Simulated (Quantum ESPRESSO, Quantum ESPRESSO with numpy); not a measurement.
**Band extrema and thermoelectric coefficients of Ca2Ge**

How do electrons and holes move in Ca2Ge? Find the band edges, their curvature and the transport coefficients against doping.

Program: Quantum ESPRESSO 7.5. Level of theory: DFT LDA, scalar-relativistic, plane waves, PseudoDojo norm-conserving pseudopotentials. Results are calculated unless marked as measured.

Most raw output is cut from this account.

## 1. The starting structure

The structure is cubic, space group Fm-3m (No. 225). Conventional cell: a = 7.187 Å, b = 7.187 Å, c = 7.187 Å, α = 90.00°, β = 90.00°, γ = 90.00°. Ca has 4 Ge at 3.11 Å nearest. Nearest to Ge lie 8 Ca at 3.11 Å. Farther neighbours are not listed.

## 2. A first look on a coarse mesh

A coarse mesh with broad smearing shows cheaply whether there is a gap and how far the cell is from rest. The later settings follow from it.

The input, probe.in:

```
&control
   calculation = 'scf'
   prefix = 'x'
   outdir = './tmp'
   pseudo_dir = './pseudo'
   tprnfor = .true.
   tstress = .true.
   verbosity = 'high'
/
&system
   ibrav = 0
   nat = 3
   ntyp = 2
   ecutwfc = 78.0
   occupations = 'smearing'
   smearing = 'gaussian'
   degauss = 0.01
/
&electrons
   conv_thr = 1.0d-07
   mixing_beta = 0.7
   electron_maxstep = 100
/
ATOMIC_SPECIES
 Ca     40.0780  Ca.upf
 Ge     72.6300  Ge.upf
CELL_PARAMETERS angstrom
     0.000000000    3.593705000    3.593705000
     3.593705000    0.000000000    3.593705000
     3.593705000    3.593705000    0.000000000
ATOMIC_POSITIONS crystal
 Ca     0.750000000   0.750000000   0.750000000
 Ca     0.250000000   0.250000000   0.250000000
 Ge     0.000000000   0.000000000   0.000000000
K_POINTS automatic
 4 4 4 0 0 0
```

Launch:

```bash
$ OMP_NUM_THREADS=1 mpirun -n 4 pw.x -nk 4 -in probe.in > probe.out
```

Run time: 5.9 s. Hardware: 4 MPI ranks of Arm Neoverse V2, shared host; peak memory 0.1 GiB.

A gap read on the k-mesh alone can miss the band edges.

This step gave:

* free energy: -4534.8554 eV
* energy per atom: -1511.6184 eV
* volume per atom: 30.94 Å³
* pressure: -2.704 GPa
* gap on the ground-state mesh: 0.5396 eV

The cell starts stretched (-2.7 GPa), and the mesh shows a gap of 0.54 eV.

## 3. Relaxation

Band edges move by tens of meV for each per cent of volume, so cell and ions are relaxed before anything is read from the bands.

The input, relax.in:

```
&control
   calculation = 'vc-relax'
   prefix = 'x'
   outdir = './tmp'
   pseudo_dir = './pseudo'
   tprnfor = .true.
   tstress = .true.
   forc_conv_thr = 2.0d-05
   etot_conv_thr = 1.0d-07
   nstep = 40
/
&system
   ibrav = 0
   nat = 3
   ntyp = 2
   ecutwfc = 78.0
   occupations = 'fixed'
   nbnd = 19
/
&electrons
   conv_thr = 1.0d-11
   mixing_beta = 0.7
   electron_maxstep = 100
/
&ions
/
&cell
   press_conv_thr = 0.1
/
ATOMIC_SPECIES
 Ca     40.0780  Ca.upf
 Ge     72.6300  Ge.upf
CELL_PARAMETERS angstrom
     0.000000000    3.593705000    3.593705000
     3.593705000    0.000000000    3.593705000
     3.593705000    3.593705000    0.000000000
ATOMIC_POSITIONS crystal
 Ca     0.750000000   0.750000000   0.750000000
 Ca     0.250000000   0.250000000   0.250000000
 Ge     0.000000000   0.000000000   0.000000000
K_POINTS automatic
 8 8 8 0 0 0
```

Launch:

```bash
$ OMP_NUM_THREADS=1 mpirun -n 4 pw.x -nk 4 -in relax.in > relax.out
```

Wall time 2.4 min (4 MPI ranks); peak memory 0.11 GiB; 9.6 min of CPU time.

Relaxation path:

```
step  energy less that of the first step (eV)  largest force (eV/Å)  volume (Å³)
   1                                   0.0000                0.0000        92.82
   2                                  -0.0190                0.0000        91.58
   3                                  -0.0408                0.0000        89.73
   4                                  -0.0576                0.0000        87.00
   5                                  -0.0587                0.0000        86.08
   6                                  -0.0587                0.0000        86.13
   7                                  -0.0587                0.0000        86.13
   8                                  -0.0586                0.0000        86.13
```

```
conventional cell, symmetrised  before  after  change
                         a (Å)   7.187  7.010  -2.5 %
                         b (Å)   7.187  7.010  -2.5 %
                         c (Å)   7.187  7.010  -2.5 %
              volume (Å³/atom)   30.94  28.71  -7.2 %
```

Final coordinates:

```
CELL_PARAMETERS angstrom
0.00000 3.50517 3.50517
3.50517 0.00000 3.50517
3.50517 3.50517 0.00000
ATOMIC_POSITIONS crystal
Ca 0.75000 0.75000 0.75000
Ca 0.25000 0.25000 0.25000
Ge 0.00000 0.00000 0.00000
```

Numbers from this step:

| Property | Result |
| --- | --- |
| free energy | -4534.9309 eV |
| energy per atom | -1511.6436 eV |
| volume per atom | 28.71 Å³ |
| pressure | -0.006000 GPa |
| gap on the ground-state mesh | 0.4490 eV |

The cell shrank by 7.2 % in volume.

## 4. Ground state

The self-consistent density of the unstrained cell, on which its band runs build.

The input, scf.in:

```
&control
   calculation = 'scf'
   prefix = 'x'
   outdir = './tmp'
   pseudo_dir = './pseudo'
   tprnfor = .true.
   tstress = .true.
/
&system
   ibrav = 0
   nat = 3
   ntyp = 2
   ecutwfc = 78.0
   occupations = 'fixed'
   nbnd = 19
/
&electrons
   conv_thr = 1.0d-12
   mixing_beta = 0.7
   electron_maxstep = 100
/
ATOMIC_SPECIES
 Ca     40.0780  Ca.upf
 Ge     72.6300  Ge.upf
CELL_PARAMETERS angstrom
     0.000000000    3.505170264    3.505170264
     3.505170264    0.000000000    3.505170264
     3.505170264    3.505170264    0.000000000
ATOMIC_POSITIONS crystal
 Ca     0.750000000   0.750000000   0.750000000
 Ca     0.250000000   0.250000000   0.250000000
 Ge     0.000000000   0.000000000   0.000000000
K_POINTS automatic
 8 8 8 0 0 0
```

Launch:

```bash
$ OMP_NUM_THREADS=1 mpirun -n 4 pw.x -nk 4 -in scf.in > scf.out
```

The job ended after 30 s (4 MPI ranks; peak memory 0.11 GiB; 2 min of CPU time).

At this level the gap is 0.45 eV on the k-mesh of the self-consistent run, which can miss the band edges.

## 5. Band mesh and path

A mesh of 14×14×14 points at fixed density shows where the extrema lie and feeds the interpolation.

nscf.in, as its differences from scf.in of step 4:

```diff
@@ -1,3 +1,4 @@
 &control
-   calculation = 'scf'
+  verbosity = 'high'
+   calculation = 'nscf'
    prefix = 'x'
@@ -5,6 +6,5 @@
    pseudo_dir = './pseudo'
-   tprnfor = .true.
-   tstress = .true.
 /
 &system
+  nbnd = 26
    ibrav = 0
@@ -14,5 +14,6 @@
    occupations = 'fixed'
-   nbnd = 19
 /
 &electrons
+  diago_full_acc = .true.
+  diago_thr_init = 1.0d-9
    conv_thr = 1.0d-12
@@ -33,2 +34,2 @@
 K_POINTS automatic
- 8 8 8 0 0 0
+ 14 14 14 0 0 0
```

Launch:

```bash
$ OMP_NUM_THREADS=1 mpirun -n 4 pw.x -nk 4 -in nscf.in > nscf.out
```

It took 77 s on 4 MPI ranks; peak memory 0.08 GiB; 5.1 min of CPU time.

This step gave:

```yaml
gap_on_the_band_mesh: 0.449 eV
```

## 6. Bands along a path

The levels are followed along a path through the zone.

A path through the symmetry points, for the eye.

bands.in, as its differences from nscf.in of step 5:

```diff
@@ -2,3 +2,3 @@
   verbosity = 'high'
-   calculation = 'nscf'
+   calculation = 'bands'
    prefix = 'x'
@@ -33,3 +33,12 @@
  Ge     0.000000000   0.000000000   0.000000000
-K_POINTS automatic
- 14 14 14 0 0 0
+K_POINTS crystal
+ 50
+   0.000000000  0.000000000  0.000000000 1
+   0.062500000  0.000000000  0.062500000 1
+   0.125000000  0.000000000  0.125000000 1
+   0.187500000  0.000000000  0.187500000 1
+   0.250000000  0.000000000  0.250000000 1
+   0.312500000  0.000000000  0.312500000 1
+   0.375000000  0.000000000  0.375000000 1
+   0.437500000  0.000000000  0.437500000 1
+      [... 42 more points cut here ...]
```

Launch:

```bash
$ OMP_NUM_THREADS=1 mpirun -n 4 pw.x -nk 4 -in bands.in > bands.out
```

Elapsed: 40 s, on 4 MPI ranks; peak memory 0.09 GiB; 2.6 min of CPU time.

Electronic bands along the path, in eV, zero at the Fermi or highest occupied level of the dense run; v1 is the highest filled band, c1 the lowest empty one:

```csv
point,v3,v2,v1,c1,c2,c3,c4
Γ,-0.54,-0.54,-0.54,1.41,1.77,1.77,5.20
halfway,-1.67,-0.27,-0.27,1.46,2.08,2.99,3.79
X,-2.11,0.00,0.00,0.45,1.70,2.46,3.94
halfway,-2.00,-0.38,-0.01,0.61,1.95,2.51,3.77
U,-1.69,-0.97,-0.03,0.89,2.38,2.68,3.34
jump to K,-1.69,-0.97,-0.03,0.89,2.38,2.68,3.34
halfway,-1.60,-0.50,-0.28,1.88,2.09,3.33,3.74
Γ,-0.54,-0.54,-0.54,1.41,1.77,1.77,5.20
halfway,-1.51,-0.34,-0.34,1.98,1.98,2.97,3.90
L,-2.05,-0.14,-0.14,2.43,2.43,2.75,2.96
halfway,-1.76,-0.81,-0.12,1.44,2.59,2.92,3.08
W,-1.30,-1.30,-0.33,1.04,2.57,2.57,3.47
halfway,-1.89,-0.51,-0.21,0.78,2.12,2.55,3.71
X,-2.11,0.00,0.00,0.45,1.70,2.46,3.94
```

On this path the gap is direct, 0.45 eV, with the valence top at X and the conduction bottom at X.

## 7. Curvature at the band edges

Central differences along 13 directions give the curvature at each extremum. Two step lengths are used, which the caption names.

Changes to bands.in since step 6:

```diff
@@ -34,11 +34,11 @@
 K_POINTS crystal
- 50
-   0.000000000  0.000000000  0.000000000 1
-   0.062500000  0.000000000  0.062500000 1
-   0.125000000  0.000000000  0.125000000 1
-   0.187500000  0.000000000  0.187500000 1
-   0.250000000  0.000000000  0.250000000 1
-   0.312500000  0.000000000  0.312500000 1
-   0.375000000  0.000000000  0.375000000 1
-   0.437500000  0.000000000  0.437500000 1
-      [... 42 more points cut here ...]
+ 159
+   0.000000000 -0.500000000 -0.500000000 1
+   0.000000000 -0.477685393 -0.477685393 1
+   0.022314607 -0.500000000 -0.477685393 1
+   0.022314607 -0.477685393 -0.500000000 1
+   0.015778810 -0.484221190 -0.468442380 1
+  -0.015778810 -0.484221190 -0.500000000 1
+   0.015778810 -0.468442380 -0.484221190 1
+  -0.015778810 -0.500000000 -0.484221190 1
+      [... 151 more points cut here ...]
```

Run time: 2.2 min. Hardware: 4 MPI ranks; peak memory 0.09 GiB; 8.9 min of CPU time.

Numbers from this step:

* gap: 0.449 eV
* least direct gap at the extrema: 0.449 eV

Principal masses from central differences at 0.008 and 0.03 1/Å; none where several bands meet, where no mass tensor could be fitted or where the gap at the point is too small for a parabola; 0.04 and 0.08 1/Å away from Γ, extrapolated to zero step, since the plane-wave count jumps with k. Band extrema:

```
      band  point  k1    k2    k3  valleys in the zone  degeneracy  E - E_VBM (eV)  direct gap there (eV)  m1 (m_e)  m2 (m_e)  m3 (m_e)  DOS mass of one valley (m_e)  conductivity mass (m_e)  non-parabolicity (1/eV)
conduction      X   0  -0.5  -0.5                    3           1           0.449                  0.449     0.346     0.346     0.495                          0.39                    0.385                        -
conduction      Γ   0     0     0                    1           1           1.407                  1.942     0.185     0.185     0.185                         0.185                    0.185                        -
   valence      X   0  -0.5  -0.5                    3           2               0                  0.449         -         -         -                             -                        -                        -
```

Cartesian directions of the cell. Directional masses, by row:

```csv
band,point,branch from the edge,offset from the edge (eV),m along 100 (m_e),m along 010 (m_e),m along 001 (m_e),m along 110 (m_e),m along 101 (m_e),m along 011 (m_e),m along 111 (m_e)
conduction,X,1,0,0.497,0.343,0.343,0.406,0.406,0.349,0.385
conduction,Γ,1,0,0.185,0.185,0.185,0.185,0.185,0.185,0.185
valence,X,1,0,2.35,0.454,0.454,0.759,0.759,20.4,5.73
valence,X,2,0,2.35,0.281,0.281,0.502,0.502,0.176,0.254
```

The band alignment (eV, zero at the valence-band maximum):

```csv
,energy (eV)
conduction X,0.45
conduction Γ,1.41
valence X,0.00
valence X,0.00
```

The refined gap is 0.449 eV, within a few meV of the value on the ground-state mesh.

## 8. Boltzmann transport at constant relaxation time

Boltzmann transport with one relaxation time: doping only moves the chemical potential, and τ drops out of the Seebeck and Hall coefficients.

This step: DFT LDA, scalar-relativistic, plane waves, PseudoDojo norm-conserving pseudopotentials (Quantum ESPRESSO with numpy post-processing).

Numbers from this step:

| Property | Result |
| --- | --- |
| hole density-of-states mass at 300 K | 8.35 m_e, all valleys |
| electron density-of-states mass at 300 K | 0.916 m_e, all valleys; rough where light |
| gap used | 0.449 eV |

Rigid bands, constant relaxation time; rows that the mesh does not resolve are left out; x, y and z agree. Transport, by row, the first 40 of 48 rows:

```csv
T (K),"doping (cm^-3, + holes)",mu - E_VBM (eV),S x (uV/K),sigma/tau x (1/(Ω m s)),kappa_e/tau x (W/(m K s)),S² sigma/tau x (W/(m K² s)),"R_H, B along z (cm³/C)",Lorenz number (1e-8 V²/K²),conductivity mass (m_e),minority/majority carriers,mean S with tau ~ 1/DOS (uV/K)
300,-1.00e21,0.7392,-38.5,3.71e19,2.65e14,5.49e10,-0.00615,2.38,0.759,2.30e-13,-12.2
300,-3.00e20,0.598,-70.1,1.38e19,9.42e13,6.76e10,-0.0205,2.28,0.614,1.80e-10,-30.5
300,-1.00e20,0.521,-120.2,5.24e18,3.31e13,7.57e10,-0.0621,2.11,0.538,1.10e-8,-71.9
300,-3.00e19,0.4678,-200.1,1.69e18,9.90e12,6.77e10,-0.208,1.95,0.5,2.80e-7,-146.3
300,-1.00e19,0.4323,-286.5,5.79e17,3.27e12,4.75e10,-0.623,1.88,0.487,3.30e-6,-230.3
300,-3.00e18,0.3986,-387.2,1.76e17,9.79e11,2.63e10,-2.08,1.86,0.482,4.10e-5,-329.8
300,-1.00e18,0.3695,-480.7,5.87e16,3.35e11,1.36e10,-6.23,1.9,0.48,3.80e-4,-423.2
300,-1.00e17,0.3105,-648.1,6.18e15,1.31e11,2.60e9,-58.2,7.06,-,0.035,-616.9
300,1.00e17,0.2242,792.6,2.76e15,2.29e11,1.74e9,13.2,27.6,-,0.036,-339.7
300,1.00e18,0.1656,744.7,2.46e16,1.27e11,1.36e10,2.86,1.73,1.15,3.80e-4,645.8
300,3.00e18,0.1372,651.6,7.37e16,3.17e11,3.13e10,0.96,1.43,1.15,4.20e-5,587
300,1.00e19,0.1059,548.2,2.45e17,1.03e12,7.37e10,0.288,1.4,1.15,3.80e-6,487.5
300,3.00e19,0.0773,453.8,7.34e17,3.08e12,1.51e11,0.0962,1.4,1.15,4.20e-7,393.4
300,1.00e20,0.0453,351.1,2.42e18,1.02e13,2.98e11,0.029,1.41,1.16,3.60e-8,290.6
300,3.00e20,0.0145,259.2,7.04e18,3.03e13,4.73e11,0.00979,1.43,1.2,3.70e-9,198.6
300,1.00e21,-0.0242,165.1,2.11e19,9.54e13,5.75e11,0.00312,1.51,1.34,2.50e-10,103.7
600,-1.00e21,0.7264,-75.4,3.59e19,4.82e14,2.04e11,-0.00622,2.24,0.784,1.70e-6,-26.4
600,-3.00e20,0.5769,-131.1,1.29e19,1.63e14,2.22e11,-0.0208,2.1,0.654,1.00e-4,-71.2
600,-1.00e20,0.4862,-201.8,4.73e18,5.83e13,1.92e11,-0.0627,2.06,0.597,0.0018,-137.8
600,-3.00e19,0.4114,-285.4,1.52e18,2.63e13,1.24e11,-0.202,2.88,0.569,0.025,-227.4
600,-1.00e19,0.3592,-315.8,6.33e17,2.99e13,6.32e10,-0.467,7.86,-,0.17,-302.3
600,-3.00e18,0.3284,-259.5,3.96e17,4.15e13,2.67e10,-0.66,17.4,-,0.56,-345.9
600,-1.00e18,0.3183,-215.4,3.50e17,4.60e13,1.62e10,-0.691,21.9,-,0.82,-358.8
600,-1.00e17,0.3137,-190,3.33e17,4.80e13,1.20e10,-0.693,24.1,-,0.98,-364.3
600,1.00e17,0.3127,-183.9,3.29e17,4.85e13,1.11e10,-0.693,24.5,-,0.98,-365.5
600,1.00e18,0.3081,-154.5,3.15e17,5.04e13,7.52e9,-0.685,26.6,-,0.82,-370.5
600,3.00e18,0.2981,-79.9,2.93e17,5.38e13,1.87e9,-0.633,30.6,-,0.56,-379.9
600,1.00e19,0.2683,186.2,2.88e17,5.46e13,9.97e9,-0.277,31.7,-,0.18,-385.1
600,3.00e19,0.2201,437.1,4.95e17,3.39e13,9.45e10,0.0641,11.4,1.76,0.028,-221
600,1.00e20,0.1587,424.5,1.47e18,2.02e13,2.65e11,0.0418,2.29,1.92,0.0026,205.4
600,3.00e20,0.1007,339.9,4.30e18,3.31e13,4.97e11,0.015,1.28,1.97,2.90e-4,272
600,1.00e21,0.0341,240,1.35e19,9.76e13,7.79e11,0.00474,1.2,2.08,2.40e-5,196.6
900,-1.00e21,0.7044,-108.7,3.41e19,6.43e14,4.03e11,-0.00632,2.1,0.827,4.80e-4,-45.7
900,-3.00e20,0.5427,-175.6,1.21e19,2.48e14,3.73e11,-0.0208,2.28,0.708,0.013,-108.4
900,-1.00e20,0.4428,-222.8,4.95e18,1.91e14,2.46e11,-0.0523,4.29,-,0.12,-176.2
900,-3.00e19,0.3848,-203.5,2.87e18,2.47e14,1.19e11,-0.0826,9.57,-,0.49,-223.5
900,-1.00e19,0.3657,-173.8,2.46e18,2.78e14,7.42e10,-0.0893,12.6,-,0.79,-238.6
900,-3.00e18,0.359,-159.3,2.34e18,2.89e14,5.94e10,-0.0904,13.7,-,0.93,-243.8
900,-1.00e18,0.3571,-154.8,2.31e18,2.92e14,5.53e10,-0.0905,14.1,-,0.98,-245.2
900,-1.00e17,0.3563,-152.7,2.30e18,2.93e14,5.35e10,-0.0906,14.2,-,1,-245.8
```

Mean of the diagonal. Table of Seebeck coefficient by p-type doping:

```
p-type doping (cm^-3)  300 K (μV/K)  600 K (μV/K)  900 K (μV/K)
               1.0e17           793          -184          -152
               1.0e18           745          -154          -150
               3.0e18           652         -79.9          -145
               1.0e19           548           186          -127
               3.0e19           454           437         -65.3
               1.0e20           351           424           151
               3.0e20           259           340           316
               1.0e21           165           240           274
```

The density of states has structure finer than the step of the table below, so its rows give means over 0.1 eV, whole bins alone (the curve runs from -1.5 to 1.94 eV). Peaks (eV: height): -0.40: 6.13, -0.14: 12.8, 1.84: 3.25.

Table of density of states by energy, zero at the valence-band maximum; means over each step:

```csv
energy (eV),density of states (states/eV/cell)
-1.4,0.862
-1.3,0.446
-1.2,1.04
-1.1,1.09
-1.0,1.24
-0.9,1.41
-0.8,1.58
-0.7,1.72
-0.6,1.91
-0.5,3.24
-0.4,5.61
-0.3,4.58
-0.2,7.81
-0.1,8.43
0.0,0.979
0.1,0
0.2,0
0.3,0
0.4,0.00245
0.5,0.117
0.6,0.297
0.7,0.484
0.8,0.705
0.9,0.969
1.0,1.45
1.1,1.72
1.2,1.52
1.3,1.41
1.4,1.38
1.5,1.35
1.6,1.42
1.7,1.69
1.8,2.76
```

The hot, lightly doped rows show conduction by both carriers. Its onset is set by the gap, which a semilocal level does not get right.

Settings: bands on 14×14×14 points, 692 star functions (5 a point), sums on 90×90×90; no shift of the gap.

The thermal density-of-states mass of electrons, 0.92 mₑ, differs from 0.81 mₑ from the curvature and the valley count: higher valleys or non-parabolic bands add states within kT.

## 9. Summary of results

```
gap                                                      : 0.449 eV, direct
valence-band maximum                                     : X
conduction-band minimum                                  : X
electron masses (mₑ)                                     : 0.346, 0.346, 0.495
electron valleys                                         : 3
hole valleys                                             : 3
hole masses along [100], from the top branch down (mₑ)   : 2.35, 2.35
hole masses along [111], from the top branch down (mₑ)   : 5.73, 0.254
Seebeck coefficient at 300 K, n-type 1e19 cm⁻³ (x, y, z) : -286, -286, -286 µV/K
Seebeck coefficient at 300 K, p-type 1e19 cm⁻³ (x, y, z) : 548, 548, 548 µV/K
```

What this shows: Ca2Ge has a direct gap of 0.45 eV at this level, from X to X, with conductivity masses of 0.39 mₑ (from the curvature) for electrons and 1.1 mₑ (thermal average) for holes. The valence top is 2-fold degenerate, so holes have several branches whose masses depend on direction. At 1e20 cm⁻³ and 300 K the power factor over τ is larger for holes, by a factor of 3.9; equal relaxation times are assumed, which favours heavy bands. At low doping and high temperature, carriers excited across this gap cut the Seebeck coefficient and raise the Lorenz number. Semilocal functionals usually give gaps that are too small, and light masses that are too light along with them. Spin–orbit coupling is left out, which can shift and split bands of the heavier elements.

[Launcher and loader lines and one remark on files are left out of these logs.]

[Logs are printed without paths, hosts, clocks, repeated set-up lines and the standing remarks that a program may print on its own settings, such as how far it seeks lower states.]

[Hosts, paths, dates, database ids (printed as entryN), source tags and the programs' standing remarks are cut or masked in the printed files.]
